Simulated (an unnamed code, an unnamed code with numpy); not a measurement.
Records of electronic-structure calculations.

```json
{"subject": "Carriers in SnO2", "lattice_ang": [[5.1114, -0.0, 0.0], [-0.0, 5.1114, 0.0], [0.0, 0.0, 5.1114]], "atoms": [["Sn", 0.0, 0.5, 0.5], ["Sn", 0.5, 0.5, 0.0], ["Sn", 0.5, 1.0, 0.5], ["Sn", 0.0, 1.0, 0.0], ["O", 0.3393, 0.1607, 0.8393], ["O", 0.1607, 0.8393, 0.3393], ["O", 0.8393, 0.3393, 0.1607], ["O", 0.6607, 0.6607, 0.6607], ["O", 0.3393, 0.3393, 0.3393], ["O", 0.1607, 0.6607, 0.8393], ["O", 0.8393, 0.1607, 0.6607], ["O", 0.6607, 0.8393, 0.1607]], "method": "DFT PBEsol, scalar-relativistic, plane waves, PAW; PAW set soft_1", "program": "unnamed code and the unnamed code with numpy post-processing", "settings_of_one_run": "cutoff 600 eV, 6×6×6 k-mesh, fixed occupations, PAW set soft 1", "cost": "7 runs, 77 s in all on 8 threads of Arm Neoverse V1, shared host (the runs of this entry)", "notes": "Semilocal functionals usually give gaps that are too small, and light masses that are too light along with them. Spin–orbit coupling is left out, which can shift and split bands of the heavier elements.", "results": {"gap": "0.841 eV, indirect", "valence_band_maximum": "k = (0, 0.13, 0.39)", "conduction_band_minimum": "Γ", "electron_masses_m": "0.131, 0.131, 0.131", "hole_masses_m": "1.5, 1.83, 7.91", "hole_valleys": "12", "seebeck_coefficient_at_300_k_p_type_1e19_cm_minus3_x_y_z": "614, 614, 614 µV/K"}}
```

[Launcher and loader lines and one remark on files are left out of these logs.]

[Logs are printed without paths, hosts, clocks, repeated set-up lines and the standing remarks that a program may print on its own settings, such as how far it seeks lower states.]

[Hosts, paths, dates, database ids (printed as entryN), source tags and the programs' standing remarks are cut or masked in the printed files.]
